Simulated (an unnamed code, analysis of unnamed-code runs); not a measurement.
# CsCaBr3 (Pm-3m), nudged elastic band: V_Br hop (4.0 Å) (q = +1), part 4 of 4

Aim: the barrier of one jump in CsCaBr3 (Pm-3m) at charge +1: V_Br hop (4.0 Å). The model is a cell of 40 host atoms with 1 Br taken out; Br is the atom that moves.

unnamed code; plane-wave PAW DFT, PBEsol; nudged elastic band between two relaxed defect structures at fixed charge in a uniform background.

So far, barrier forward (eV): step 4 (nudged elastic band, charge +1) 0.344.

## 5. Single point at the top of the path, PBEsol

A single point at the top of the band gives the levels near the gap and the populations there.

This step: plane-wave PAW DFT, PBEsol; single point of a defect supercell on a structure of the PBEsol path.

The input, qp1_c40k1s.top.probe/input.yaml:

```yaml
crystal:
  lattice:
    - [11.27549481, 0.0, 0.0]
    - [0.0, 11.27549481, 0.0]
    - [0.0, 0.0, 11.27549481]
  atoms:
    - { symbol: Cs, position: [-0.01291475, -0.01597872, -0.01699551] }
    - { symbol: Ca, position: [0.26140402, 0.23755886, 0.25386741] }
    - { symbol: Br, position: [0.2006174, 0.00052679, 0.22333713] }
    - { symbol: Br, position: [0.09662712, 0.41343924, 0.24639997] }
    - { symbol: Br, position: [0.30808814, 0.25769524, 0.00596076] }
[... 4 atom lines left out ...]
    - { symbol: Br, position: [0.22726909, 0.2114066, 0.5036206] }
    - { symbol: Cs, position: [-0.01672749, 0.51358208, -0.01900367] }
    - { symbol: Ca, position: [0.23923766, 0.75785806, 0.24602344] }
    - { symbol: Br, position: [-0.00696313, 0.73487496, 0.25255662] }
[... 1 atom line left out ...]
    - { symbol: Cs, position: [-0.00111042, 0.51293586, 0.52035784] }
[... 5 atom lines left out ...]
    - { symbol: Ca, position: [0.74482316, 0.2578541, 0.25462425] }
[... 1 atom line left out ...]
    - { symbol: Br, position: [0.50384656, 0.24438696, 0.30570635] }
[... 5 atom lines left out ...]
    - { symbol: Br, position: [0.80996271, 0.25259623, 0.49615083] }
[... 9 atom lines left out ...]
    - { symbol: Br, position: [0.74335358, 0.75575271, 0.49847025] }
total_charge: 1
basis:
  ecutwfc: 420
  xc_grid: 2
hamiltonian:
  xc: pbesol
kpoints:
  mp_grid: { grid: [1, 1, 1], shift: [0.25, 0.25, 0.25] }
scf:
  occupations: { method: fixed }
  max_iter: 120
output:
  forces: true
  eigenvalues: true
  eigenstates: { localisation: true }
  populations: true
  write_density: true
  write_potential: true
  volumetric_format: npy
  elf: true
checkpoint:
  write: "../qp1_c40k1s.top.probe.run"
  compress: false
  write_wavefunctions: false
  write_every: 100000
```

On the command line:

```sh
$ dft run input.yaml --threads 8 --pin off --max-ram 14131MiB --backend cpu --events-out ev --progress --plain --runs-dir out
```

Numbers of over 12 decimals in the logs are rounded to 6 here.

Log:

```text
[...]
Crystal: 39 atoms, lattice volume = 1433.530 Å³
Basis set: ecut = 420 eV, 28113 PW (Γ), exchange–correlation on 160×160×160 points (8 copies of the dense FFT grid, shifted against one another)
Bands: 195, of which v1, the nominal top of the filled ones, is band 156 counted from 1 (155 counted from 0)
Symmetry: 1 space group operations
[...]
k-points: 1
[...]
SCF iter   1: F=—  HF=-122056.485941 eV  |F-HF|=—  |Δ(HF+E_count)|=         —  Δρ=1.98e-3  dr2=1.06e-1  ethr=1.77e-3  ⟨swp⟩=19.0  Hψ=1490  notcnv=0  defer=36
[...]
SCF iter   8: F=-122056.452748 eV  HF=-122056.452748 eV  |F-HF|=1.02e-8  |Δ(HF+E_count)|=   2.06e-7  Δρ=4.95e-7  dr2=7.62e-9  ethr=3.21e-11  ⟨swp⟩=31.0  Hψ=2233  notcnv=0
SCF 1 converged in 8 iterations: F = -122056.452748 eV  dr2 = 7.62e-9
[...]
SCF converged after 8 iterations
Free energy (F): -122056.452748 eV
[...]
atom   4  Br    -0.00074441     0.00424605     0.00703664
  atom   5  Br     0.00044580    -0.00198458    -0.00217146
  [... 4 atoms left out ...]
  atom  10  Br     0.00091575     0.00138500    -0.00100452
  atom  11  Cs     0.00044110    -0.00104212     0.00012706
  atom  12  Ca    -0.00193218    -0.00217659    -0.00047354
  atom  13  Br    -0.00128085    -0.00190679     0.00314552
  [... 1 atom left out ...]
  atom  15  Cs     0.00227493    -0.00369584    -0.00478007
  [... 5 atoms left out ...]
  atom  21  Ca     0.00078173    -0.00029097    -0.00025215
  [... 18 atoms left out ...]
  max |Σ_I F_I| component: 4.24e-5 eV/Å
--- Band table (eV) ---
[...]
--- Löwdin populations: 39 sites ---
  site symbol       q [e]
     0     Cs      8.2770
     1     Ca      8.3988
     2     Br      7.6384
     3     Br      7.6682
     4     Br      7.6564
  [... 4 atoms left out ...]
     9     Br      7.6552
    10     Cs      8.2840
    11     Ca      8.3941
    12     Br      7.6467
  [... 1 atom left out ...]
    14     Cs      8.2859
  [... 5 atoms left out ...]
    20     Ca      8.3930
  [... 18 atoms left out ...]
  spilling = 0.008140 (of n_electrons = 312.000000)
[key lines of the parts left out:]
Fermi energy:    2.208716 eV
```

Wall time 24 s (8 threads of Arm Neoverse N1, shared host); peak memory 1.9 GiB; 2.9 min of CPU time.

Numbers from this step:

```
free energy : -122056.4527 eV
```

States next to the filling edge at the first k-point, on the run's own zero (eigenstates.tsv). The participation number counts the atoms that a state is spread over, of 39; bands count from 0.

```tsv
spin	band	energy (eV)	occupation	participation	largest share on	share
both	150	2.033	2.00	20.3	Br10	0.08
both	151	2.052	2.00	15.3	Br28	0.10
both	152	2.072	2.00	18.3	Br10	0.11
both	153	2.091	2.00	19.3	Br24	0.08
both	154	2.140	2.00	6.0	Br13	0.30
both	155	2.209	2.00	4.7	Br4	0.38
both	156	6.873	0.00	17.1	Ca12	0.13
both	157	7.106	0.00	15.5	Ca36	0.13
both	158	7.150	0.00	14.9	Ca36	0.15
both	159	7.188	0.00	13.9	Ca36	0.17
both	160	7.246	0.00	12.0	Ca12	0.18
```

Under PBEsol at one point at (¼, ¼, ¼), the highest filled state is spread over 5 of 39 atoms, and the lowest empty one, 4.66 eV above it, is spread over 17 of 39 atoms.

Valence electrons by atom (Löwdin), nearest atoms first, with the excess over far atoms of the same element, which can also hold differences between inequivalent host sites (the log counts sites from 0):

```tsv
atom	distance from the centre (Å)	electrons	excess
Br4	0.54	7.668	0.021
Ca2	2.18	8.399	-0.023
Br10	3.59	7.655	0.008
Br5	3.69	7.656	0.009
Cs15	3.71	8.286	0.006
Cs11	3.77	8.284	0.004
Br3	4.32	7.638	-0.009
Br13	4.32	7.647	-0.001
```

ELF in the ab plane at fractional z = 0.250, through the centre, with atoms of Ca and Br within 0.45 Å of it. It is the smooth field of the valence electrons, not physical close to the nuclei.

Ten even steps from '_' (0.00) to '@' (0.88), each cell a mean:
```
__..++%%@@##==++@@@@##--________________--##@@@@++==##@@%%++..__
____::**%%@@@@@@@@%%==..__..--====--..__..==%%@@@@@@@@%%++::____
--..__..==****++==::..__::**%%%%%%%%++::____::--==++++--..__..--
%%##==..____::----::__..**@@@@@@@@@@%%++..__::==--::____..==##%%
@@@@%%++__--%%@@@@%%--..##@@##::::##@@##..--%%@@@@%%==__==%%@@@@
::##@@##..**@@@@@@@@++::##@@++____**@@##..++@@@@@@@@**..**@@##::
__++@@##..==@@@@@@@@==..**@@@@####@@@@**..==@@@@@@@@++..##@@**__
##@@@@##....++##%%++....++%%@@@@@@@@##--____--++++--....**@@@@%%
@@%%**==..______..______--++**##**==..__..::----::::..__::**%%@@
--::..____________________::::::..____::**%%@@@@@@%%++..__..--==
__..::======--..____________________::**@@@@##++%%@@@@++..______
++##%%@@@@%%##++::__________________==%%@@%%::__::@@@@##::____::
%%@@%%##@@@@%%##==..________________--##@@@@++::++@@@@##..__..++
@@%%::__--@@@@%%++..________..________--##@@@@@@@@@@%%++____--##
@@@@--..++@@@@**::______..--==++==::..__::==++++====--..____--%%
@@@@@@@@@@@@++......____::**%%%%%%##++::____..----::________--##
##%%%%%%##--::**%%%%++..::%%@@@@@@@@@@**..::%%@@@@@@**..____..==
--++++==....##@@@@@@%%--::%%@@@@%%@@@@##::==@@@@@@@@%%--______..
__....____::%%@@@@@@@@--::%%@@@@%%@@@@##::--%%@@@@@@**..________
____________==##%%%%**....##@@@@@@@@%%**..__--++++--..__________
____..::----::::::..____..==##%%%%##**::____..::--======--::____
__..==**%%%%%%%%##++::______::====--..__..==##@@@@@@@@%%##++..__
__::**%%@@@@%%%%@@@@##--________________--##@@@@**++%%@@@@**::__
__::##@@@@**..--@@@@%%==..____________..++%%@@##..__==@@@@##::__
```
Columns run along a (11.3 Å), rows up along b (11.3 Å). Atoms in or near the plane, at fractional coordinates: Ca at (0.26, 0.24), Br at (0.20, 0.00), Br at (0.10, 0.41), Ca at (0.24, 0.76), Br at (0.99, 0.73), Ca at (0.74, 0.26), Br at (0.78, 0.01), Ca at (0.74, 0.76), Br at (0.72, 0.51), Br at (0.49, 0.77).

Electrostatic potential energy in the ab plane at fractional z = 0.250, through the centre, with atoms of Ca and Br within 0.45 Å of it. With pseudopotentials it is smooth inside the atoms' cores, unlike the true potential.

Ten even steps from '_' (-68 eV) to '@' (9 eV), each cell a mean:
```
@@@@@@@@##::__..++@@@@@@@@@@@@@@@@@@@@@@@@@@%%++....--##@@@@@@@@
@@@@@@@@@@##**##%%@@@@@@@@@@@@@@@@@@@@@@@@@@@@%%####%%@@@@@@@@@@
@@@@@@@@@@@@@@@@@@@@@@@@@@@@@@@@@@@@@@@@@@@@@@@@@@@@@@@@@@@@@@@@
@@@@@@@@@@@@%%####%%@@@@@@@@##++**##@@@@@@@@%%####%%@@@@@@@@@@@@
++##@@@@@@%%++----**%%@@@@##::____::%%@@@@%%**----++%%@@@@@@##++
__::##@@%%**--____--##%%@@##..____..##@@%%##--____--**%%@@##--__
__..**@@@@##==::::++##@@@@%%++----**%%@@@@%%++::::==##@@@@##::__
--**%%@@@@%%######%%%%@@@@@@@@%%%%@@@@@@@@@@%%####%%%%@@@@%%**--
@@@@@@@@@@@@@@@@@@@@@@@@@@@@@@@@@@@@@@@@@@@@@@@@@@@@@@@@@@@@@@@@
@@@@@@@@@@@@@@@@@@@@@@@@@@@@@@@@@@@@@@@@@@@@%%%%%%@@@@@@@@@@@@@@
@@@@@@@@@@@@@@@@@@@@@@@@@@@@@@@@@@@@@@@@@@##--..--##@@@@@@@@@@@@
@@@@@@@@@@@@@@@@@@@@@@@@@@@@@@@@@@@@@@@@%%==______==%%@@@@@@@@@@
@@##==--++%%@@@@@@@@@@@@@@@@@@@@@@@@@@@@@@++..__..**@@@@@@@@@@@@
%%--______++@@@@@@@@@@@@@@@@@@@@@@@@@@@@@@@@##**##@@@@@@@@@@@@@@
%%==____..**@@@@@@@@@@@@@@@@@@@@@@@@@@@@@@@@@@@@@@@@@@@@@@@@@@@@
@@%%**++**%%@@@@%%%%@@@@@@@@@@@@@@@@@@@@@@@@%%%%%%%%@@@@@@@@@@@@
@@@@@@@@@@@@%%**++**##%%@@@@@@%%##%%@@@@@@%%**----++##%%@@@@@@@@
@@@@@@@@@@%%**--..::++%%@@@@##==--++%%@@@@##--____::**%%@@@@@@@@
@@@@@@@@@@%%**::__..++%%@@@@%%++==++%%@@@@%%++::::==##%%@@@@@@@@
@@@@@@@@@@@@%%**==++##%%@@@@@@%%%%%%@@@@@@@@%%####%%%%@@@@@@@@@@
@@@@@@@@@@@@@@%%%%%%@@@@@@@@@@@@@@@@@@@@@@@@@@@@@@@@@@@@@@@@@@@@
@@@@@@@@@@@@%%%%@@@@@@@@@@@@@@@@@@@@@@@@@@@@@@%%%%##%%@@@@@@@@@@
@@@@@@@@%%++--==##@@@@@@@@@@@@@@@@@@@@@@@@@@@@++::..--##@@@@@@@@
@@@@@@@@**..____==%%@@@@@@@@@@@@@@@@@@@@@@@@%%::______**@@@@@@@@
```
Columns run along a (11.3 Å; values clipped at the 3rd and 97th percentile), rows up along b (11.3 Å). Atoms in or near the plane, at fractional coordinates: Ca at (0.26, 0.24), Br at (0.20, 0.00), Br at (0.10, 0.41), Ca at (0.24, 0.76), Br at (0.99, 0.73), Ca at (0.74, 0.26), Br at (0.78, 0.01), Ca at (0.74, 0.76), Br at (0.72, 0.51), Br at (0.49, 0.77).

Valence density in the ab plane at fractional z = 0.250, through the centre, with atoms of Ca and Br within 0.45 Å of it. It is the smooth field of the valence electrons, not physical close to the nuclei.

Ten steps, logarithmic in the rise over the least value, from '_' (0.0 e/Å³) to '@' (6.1 e/Å³), each cell a mean:
```
____::--++********==::..________________..::==********++--..____
____..::==++++++==--....____........____....--==++++++--::..____
........::--------::......::------::::......::::----::::........
----::....::--====--....::==++++++++==::....--====--::....::----
**++==--::==##%%%%**==::--++**++++**++--::==**%%%%##==::::==++**
++**++==--++%%@@@@%%++--==++**====**++----++%%@@@@%%++----++**++
==**++==--==##@@@@##==::--==******++==--::==##@@@@##++::--++**++
**++==--::::==++++==::..::--========::....::==++++==::..--==++**
==--::....____....________................::::----::......::--==
........______________________________..::--==++==--::..........
............________________________..::==++******++--::..______
::--======--::..____________________..::==**++--++**==::..____..
--++******++--..____________________..::==****++**++==::..____::
==**++==****==::..____________________..--==++++++==--..____..::
==**++++****==::..__________..............::------::..______..::
--++++**++++--::::::..__....::------::......--====--..________..
..::--------==**##**==::::--==++++++==::::--**%%%%##==..________
__........--**%%@@@@##==::==++******++----++%%@@@@%%**::________
________..--**@@@@@@##==::--++******++--::==##@@@@##++..________
__________..==**####++::::::====++==--::..::--++++==::..________
________..::::------::......::::--::::......::::----::....______
______..--======--::..________......____....--==++++==--::..____
____..--==******++==::..________________..::==********++--..____
____::==++**++****==::..________________..--++**++==****==::____
```
Columns run along a (11.3 Å), rows up along b (11.3 Å). Atoms in or near the plane, at fractional coordinates: Ca at (0.26, 0.24), Br at (0.20, 0.00), Br at (0.10, 0.41), Ca at (0.24, 0.76), Br at (0.99, 0.73), Ca at (0.74, 0.26), Br at (0.78, 0.01), Ca at (0.74, 0.76), Br at (0.72, 0.51), Br at (0.49, 0.77).

The distance between the highest filled and the lowest empty level goes from 4.56 eV at the start to 4.66 eV at the top.

## 6. Summary of results

```yaml
barrier_forward: 0.34 eV
barrier_backward: 0.34 eV
end_less_start: 0.00 eV
hop_length: 3.85 Å
band_iterations_as_the_log_counts_them: 21
```

The top of the band lies 0.34 eV above the start and 0.34 eV above the end. In the end relaxations the farther half of the atoms moved by 0.18 Å r.m.s. or more, so the host itself may distort at this sampling, and part of the barrier may belong to that. At the top Br4 stands 2.72 Å from its nearest Ca, 0.12 Å closer than at the start. The order of the top as a saddle was not checked for all atoms, so a bent path could be lower. No image-charge correction is applied; it largely cancels along a path if the charge stays localised alike. Limits: one k-point off the zone centre stands for the whole zone; spin–orbit coupling, which can matter with heavy atoms, is left out.

[Logs are printed without paths, hosts, clocks, repeated set-up lines and the standing remarks that a program may print on its own settings, such as how far it seeks lower states.]

[Hosts, paths, dates, database ids (printed as entryN), source tags and the programs' standing remarks are cut or masked in the printed files.]
